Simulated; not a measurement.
# Collinear magnetic orders of Gd2InNi2, part 2 of 2

Does Gd2InNi2 prefer parallel or opposed moments?

Plane-wave spin-polarised DFT; first run at PBE with U = 4.8 eV on Gd f; each input names its own settings.

So far. Step 2 (Order 1, typed as ferro ++++): The run ends ferromagnetic, with moments up to 7.07 μB; some typed moments fell under 0.15 μB.

In doubt: couplings from runs with rigid moments are approximate, which bears on exchange couplings and what follows from them.

### Step 3. Run 2 (antiferro +−−+)

Level of this step: PBE with U = 4.8 eV on Gd f; plane-wave spin-polarised DFT, collinear, default PAW files, self-consistent single point.

Now an order with opposed moments, at the same cutoff and smearing.

Input file input.yaml:

```yaml
crystal:
  lattice:
    - [1.93712009, -7.11978855, 0.0]
    - [1.93712009, 7.11978855, 0.0]
    - [0.0, 0.0, 3.76263584]
  atoms:
    - { symbol: Gd, position: [0.36297805, 0.63702195, 0.5], spin: 7.0 }
    - { symbol: Gd, position: [0.63702195, 0.36297805, 0.5], spin: -7.0 }
    - { symbol: In, position: [0.0, 0.0, 0.0] }
    - { symbol: Ni, position: [0.20031101, 0.79968899, 0.0], spin: -1.0 }
    - { symbol: Ni, position: [0.79968899, 0.20031101, 0.0], spin: 1.0 }
magnetization:
  spin_polarized: true
kpoints:
  mp_grid: { grid: [12, 12, 12] }
hamiltonian:
  xc: pbe
  hubbard:
    sites: [{ species: Gd, l: f, u_eff: 4.8 }]
    projectors: ortho-atomic
scf:
  occupations: { method: fermi_dirac, width: 0.15 }
  lower_state_search: "off"
checkpoint:
  write: ground.run
  compress: false
  write_wavefunctions: false
  write_every: 100000
```

On the command line:

```console
$ dft run input.yaml --threads 4 --pin off --max-ram 8192MiB --backend cpu --events-out ev --progress --plain --runs-dir out
```

Numbers of over 12 decimals in the logs are rounded to 6 here.

Output:

```text
[...]
Crystal: 5 atoms, lattice volume = 103.788 Å³
Basis set: ecut = 420 eV, 2037 PW (Γ)
Bands: 61, of which v1, the nominal top of the filled ones, is band 43 counted from 1 (42 counted from 0)
Symmetry: 4 space group operations
[...]
k-points: 301 of 1728 (time reversal used)
[...]
Starting moments: Σ|m| = 16 μB on 4 of 5 sites
Starting magnetic order: antiferromagnet; an inversion exchanges its spin sublattices: spin-degenerate at every k-point
[...]
SCF iter   1: F=—  HF=-35939.311751 eV  |F-HF|=—  |Δ(HF+E_count)|=         —  Δρ=2.20e-1 (↑2.20e-1 ↓2.20e-1)  dr2=9.65e0  dr2_m=4.52e1  M=-0.000 μB ∫|m|=15.455 μB  β_m=0.30  ethr=3.10e-3  ⟨swp⟩=5.8  Hψ=129162  notcnv=0  defer=17
[...]
SCF iter  19: F=-35944.016495 eV  HF=-35944.016495 eV  |F-HF|=4.49e-8  |Δ(HF+E_count)|=   5.04e-9  Δρ=4.69e-6 (↑3.96e-6 ↓4.69e-6)  dr2=6.02e-8  dr2_m=4.01e-9  M=0.000 μB ∫|m|=14.693 μB  ethr=1.18e-10  ⟨swp⟩=6.1  Hψ=110902  notcnv=0
SCF 1, on 61 bands, converged in 19 iterations: F = -35944.016495 eV; the run's SCF on all bands comes behind
[...]
SCF converged after 19 iterations
Magnetization: 0.0000 μB (42.5000 up, 42.5000 down)
Absolute magnetization: 14.6947 μB (∫|ρ↑−ρ↓|, with the PAW one-centre terms)
[...]
Per-site moments (μB) at R_I (Å): [(7.058136, 1.174283), (-7.058136, 1.174283), (1.259305650040289e-8, 1.176592), (0.047726, 0.989565), (-0.047725, 0.989565)]
Free energy (F): -35944.016495 eV
[...]
Internal energy: -35943.761752 eV  (E = F + TS)
E sigma→0 (E₀):  -35943.889123 eV
Entropy (-TS):   -0.254743 eV (-50.949 meV/atom)
Fermi energy:    14.288480 eV
[...]
--- Band table (eV; the first three rows and the last of 602) ---
  k-point 0 ↑: bands = [... 39 lower, 13.2912, 13.5198, 14.7685, 15.3140, 15.7658, 15.8849, 15.9965, 16.3509, ... 14 higher]
  k-point 1 ↑: bands = [... 39 lower, 13.2870, 13.5312, 14.7664, 15.2270, 15.8041, 15.8649, 15.9610, 16.3066, ... 14 higher]
  k-point 2 ↑: bands = [... 39 lower, 13.2710, 13.5528, 14.5452, 15.0932, 15.7351, 15.8440, 15.8884, 16.2243, ... 14 higher]
  k-point 300 ↓: bands = [... 39 lower, 13.1598, 13.1710, 13.2240, 14.4004, 14.6333, 14.6631, 16.1446, 16.9615, ... 14 higher]
Bands: 62, of which v1, the nominal top of the filled ones, is band 43 counted from 1 (42 counted from 0)
[...]
SCF iter   2: F=-35944.016495 eV  HF=-35944.016495 eV  |F-HF|=1.43e-8  |Δ(HF+E_count)|=   1.37e-8  Δρ=3.45e-6 (↑3.45e-6 ↓2.29e-6)  dr2=1.46e-8  dr2_m=2.75e-9  M=-0.000 μB ∫|m|=14.693 μB  ethr=6.30e-11  ⟨swp⟩=7.4  Hψ=148190  notcnv=0
SCF 2 converged in 2 iterations: F = -35944.016495 eV  dr2 = 1.46e-8
[...]
SCF converged after 21 iterations (19 of them on 61 bands)
Magnetization: -0.0000 μB (42.5000 up, 42.5000 down)
Absolute magnetization: 14.6947 μB (∫|ρ↑−ρ↓|, with the PAW one-centre terms)
[...]
Per-site moments (μB) at R_I (Å): [(7.058137, 1.174283), (-7.058137, 1.174283), (-1.9036586562710742e-8, 1.176592), (0.047726, 0.989565), (-0.047727, 0.989565)]
Free energy (F): -35944.016495 eV
[...]
Internal energy: -35943.761760 eV  (E = F + TS)
E sigma→0 (E₀):  -35943.889127 eV
Entropy (-TS):   -0.254735 eV (-50.947 meV/atom)
Fermi energy:    14.288453 eV
[...]
--- Band table (eV; the first three rows and the last of 602) ---
  k-point 0 ↑: bands = [... 39 lower, 13.2911, 13.5197, 14.7685, 15.3139, 15.7658, 15.8849, 15.9965, 16.3509, ... 15 higher]
  k-point 1 ↑: bands = [... 39 lower, 13.2869, 13.5311, 14.7664, 15.2269, 15.8041, 15.8649, 15.9610, 16.3066, ... 15 higher]
  k-point 2 ↑: bands = [... 39 lower, 13.2709, 13.5527, 14.5452, 15.0931, 15.7351, 15.8440, 15.8883, 16.2243, ... 15 higher]
  k-point 300 ↓: bands = [... 39 lower, 13.1598, 13.1710, 13.2239, 14.4004, 14.6333, 14.6630, 16.1446, 16.9615, ... 15 higher]
Occupation matrices written to <dir>
```

It took 5.8 min on 4 threads of Arm Neoverse V1, shared host; peak memory 3.2 GiB; 23 min of CPU time.

Site moment by atom:

| atom | site moment (μB) |
| --- | --- |
| Gd1 | 7.06 |
| Gd2 | -7.06 |
| In3 | 0.00 |
| Ni4 | 0.05 |
| Ni5 | -0.05 |

The run ends antiferromagnetic, with moments up to 7.06 μB; some typed moments fell under 0.15 μB, 1.37 meV an atom above the first run in free energy.

### Step 4. Run 3 (antiferro q=(0,1/2,0) +−+−+−+−)

Wavevectors q are in fractions of the reciprocal vectors of the first cell as typed.

The cell is doubled to 10 atoms to hold this order.

input.yaml, the sections that differ from step 3:

```yaml
crystal:
  lattice:
    - [1.93712009, -7.11978855, 0.0]
    - [3.87424018, 14.2395771, 0.0]
    - [0.0, 0.0, 3.76263584]
  atoms:
    - { symbol: Gd, position: [0.36297805, 0.318510975, 0.5], spin: 7.0 }
    - { symbol: Gd, position: [0.36297805, 0.818510975, 0.5], spin: -7.0 }
    - { symbol: Gd, position: [0.63702195, 0.181489025, 0.5], spin: 7.0 }
    - { symbol: Gd, position: [0.63702195, 0.681489025, 0.5], spin: -7.0 }
    - { symbol: In, position: [0.0, 0.0, 0.0] }
    - { symbol: In, position: [0.0, 0.5, 0.0] }
    - { symbol: Ni, position: [0.20031101, 0.399844495, 0.0], spin: 1.0 }
    - { symbol: Ni, position: [0.20031101, 0.899844495, 0.0], spin: -1.0 }
    - { symbol: Ni, position: [0.79968899, 0.100155505, 0.0], spin: 1.0 }
    - { symbol: Ni, position: [0.79968899, 0.600155505, 0.0], spin: -1.0 }
kpoints:
  mp_grid: { grid: [12, 6, 12] }
# magnetization, hamiltonian, scf, checkpoint: as in step 3
```

Output:

```text
band count auto-derived: 124, from the close of a first SCF at 122 (N_el = 170.0; filled up to band 85; 122 by the electrons, moments and atoms)
Engine: dft, aarch64-unknown-linux-gnu
Pseudopotentials: kind: paw
Pseudopotential: Gd, paw, valence charge 18, recommended cutoff 420 eV (normal), Gd.paw
Pseudopotential: In, paw, valence charge 13, recommended cutoff 420 eV (normal), In.paw
[...]
preconditioner: auto → Kerker (q_TF=auto, 2.639 Å⁻¹)  [metal: Δε(μ)=0.001 eV  Ē_g=12.072 eV  σ=0.150 eV  W_gap=0.00  n_scr=62 (ndim 8)  ℏωp=29.4 eV  f_vac=0.000  D(μ)=6.63/eV (n_scr^D=48)]
spin=Collinear: Kerker preconditioning applied to the charge; magnetization (m = ρ↑ − ρ↓) channel mixes plain (no charge-response kernel on spin).
[key lines of the parts left out:]
SCF converged after 19 iterations
Magnetization: 0.0000 μB (85.0000 up, 85.0000 down)
Free energy (F): -71888.038634 eV
Fermi energy:    14.286370 eV
```

The job ended after 6.5 min (4 threads; peak memory 7.3 GiB).

The run was cut off at the time limit after its SCF loop had closed; no result of it is taken.

### Step 5. Start 4: antiferro q=(1/2,1/2,1/2) +−+−+−+−

The cell is doubled to 10 atoms to hold this order.

input.yaml, the sections that differ from step 4:

```yaml
crystal:
  lattice:
    - [3.87424018, -14.2395771, 0.0]
    - [3.87424018, 0.0, 0.0]
    - [1.93712009, -7.11978855, 3.76263584]
  atoms:
    - { symbol: Gd, position: [0.61297805, 0.63702195, 0.5], spin: 7.0 }
    - { symbol: Gd, position: [0.11297805, 0.63702195, 0.5], spin: -7.0 }
    - { symbol: Gd, position: [0.88702195, 0.36297805, 0.5], spin: 7.0 }
    - { symbol: Gd, position: [0.38702195, 0.36297805, 0.5], spin: -7.0 }
    - { symbol: In, position: [0.0, 0.0, 0.0] }
    - { symbol: In, position: [0.5, 0.0, 0.0] }
    - { symbol: Ni, position: [0.70031101, 0.79968899, 0.0], spin: 1.0 }
    - { symbol: Ni, position: [0.20031101, 0.79968899, 0.0], spin: -1.0 }
    - { symbol: Ni, position: [0.29968899, 0.20031101, 0.0], spin: 1.0 }
    - { symbol: Ni, position: [0.79968899, 0.20031101, 0.0], spin: -1.0 }
kpoints:
  mp_grid: { grid: [6, 12, 12] }
# magnetization, hamiltonian, scf, checkpoint: as in step 4
```

Output:

```text
band count auto-derived: 124, from the close of a first SCF at 122 (N_el = 170.0; filled up to band 85; 122 by the electrons, moments and atoms)
Engine: dft, aarch64-unknown-linux-gnu
Pseudopotentials: kind: paw
Pseudopotential: Gd, paw, valence charge 18, recommended cutoff 420 eV (normal), Gd.paw
Pseudopotential: In, paw, valence charge 13, recommended cutoff 420 eV (normal), In.paw
[...]
preconditioner: auto → Kerker (q_TF=auto, 2.639 Å⁻¹)  [metal: Δε(μ)=0.010 eV  Ē_g=12.073 eV  σ=0.150 eV  W_gap=0.02  n_scr=66 (ndim 8)  ℏωp=29.4 eV  f_vac=0.000  D(μ)=6.60/eV (n_scr^D=50)]
spin=Collinear: Kerker preconditioning applied to the charge; magnetization (m = ρ↑ − ρ↓) channel mixes plain (no charge-response kernel on spin).
[key lines of the parts left out:]
SCF converged after 18 iterations
Magnetization: 0.0000 μB (85.0000 up, 85.0000 down)
Free energy (F): -71888.061274 eV
Fermi energy:    14.280490 eV
```

Run time: 6.5 min. Hardware: 4 threads; peak memory 5.2 GiB.

The run was cut off at the time limit after its SCF loop had closed; no result of it is taken.

### Step 6. The states side by side

Lowest of the starts tried; no proof of the ground state; magnetic atoms are those with over 0.25 μB in the lowest state with moments; «order kept» is no where a typed moment turned over or fell under 0.15 μB. Ranking, by row:

| typed order | final state | order kept | energy over the lowest (meV an atom) | energy (meV a magnetic atom) | largest moment (μB) | net moment (μB a cell) | atoms |
| --- | --- | --- | --- | --- | --- | --- | --- |
| ferro ++++ | ferromagnetic | no | 0 | 0 | 7.071 | 14.43 | 5 |
| antiferro +--+ | antiferromagnetic | no | 1.37 | 3.426 | 7.058 | 0 | 5 |

### Step 7. Results

| Property | Result |
| --- | --- |
| lowest of the finished runs | ferromagnetic (typed ferro ++++) |
| largest site moment in that state | 7.07 μB |
| net moment a cell in that state | 14.4 μB |
| next state | antiferromagnetic, 3.43 meV a magnetic atom higher |

Of the runs that finished, the ferromagnetic state from the start «ferro ++++» lies lowest, with moments up to 7.07 μB, 3.4 meV a magnetic atom below the next, an antiferromagnetic state. The ranking misses a lower state: the start «antiferro q=(1/2,1/2,1/2) +−+−+−+−» had converged 1.5 meV an atom below the lowest ranked state before its run was cut in a later stage. When it was cut no result file was written. A coupling run on the lowest state with moments reads a negative rotation (-5.2 meV a cell at q = (-0.50, -0.50, -0.50) of its cell, a point of a coarse mesh), so another order, collinear or not, may lie lower; for orders in the ranking the self-consistent energies outweigh this reading. Not in the ranking, since the run did not finish: «antiferro q=(0,1/2,0) +−+−+−+−» and «antiferro q=(1/2,1/2,1/2) +−+−+−+−». When it was cut, «antiferro q=(1/2,1/2,1/2) +−+−+−+−» had a Harris–Foulkes energy 1.5 meV an atom below the lowest ranked state, so the ranking may miss the ground state. These are free energies at a smearing of 0.15 eV; extrapolated to zero width the step to the next state is 2.44 meV a magnetic atom.

**Limits.** Only free energies at a smearing of 0.15 eV are compared; with states at the Fermi level the differences shift at zero width. Only 2 distinct collinear end states were compared; further patterns, canted and longer-period orders are not in the ranking. This is not the lowest state: the start «antiferro q=(1/2,1/2,1/2) +−+−+−+−» had converged 1.5 meV an atom lower before its run was cut in a later stage, so the results are those of an excited state. The cell is a computed entry of a database, at its computed volume; whether it is the phase that this substance takes at low temperature was not checked, so the results belong to this structure alone. The program's own search for lower states was off in the run that this rests on. The 4f shell is half filled, so it carries no orbital moment to first order.

[Logs and program files are shortened in this print: banners, set-up blocks, solver, clock and traceback lines can be left out without a mark of their own.]

[Logs are printed without paths, hosts, clocks, repeated set-up lines and the standing remarks that a program may print on its own settings, such as how far it seeks lower states.]

[Hosts, paths, dates, database ids (printed as entryN), source tags and the programs' standing remarks are cut or masked in the printed files.]

[Where a cell is said to come from a database of computed structures, the database is the Materials Project.]
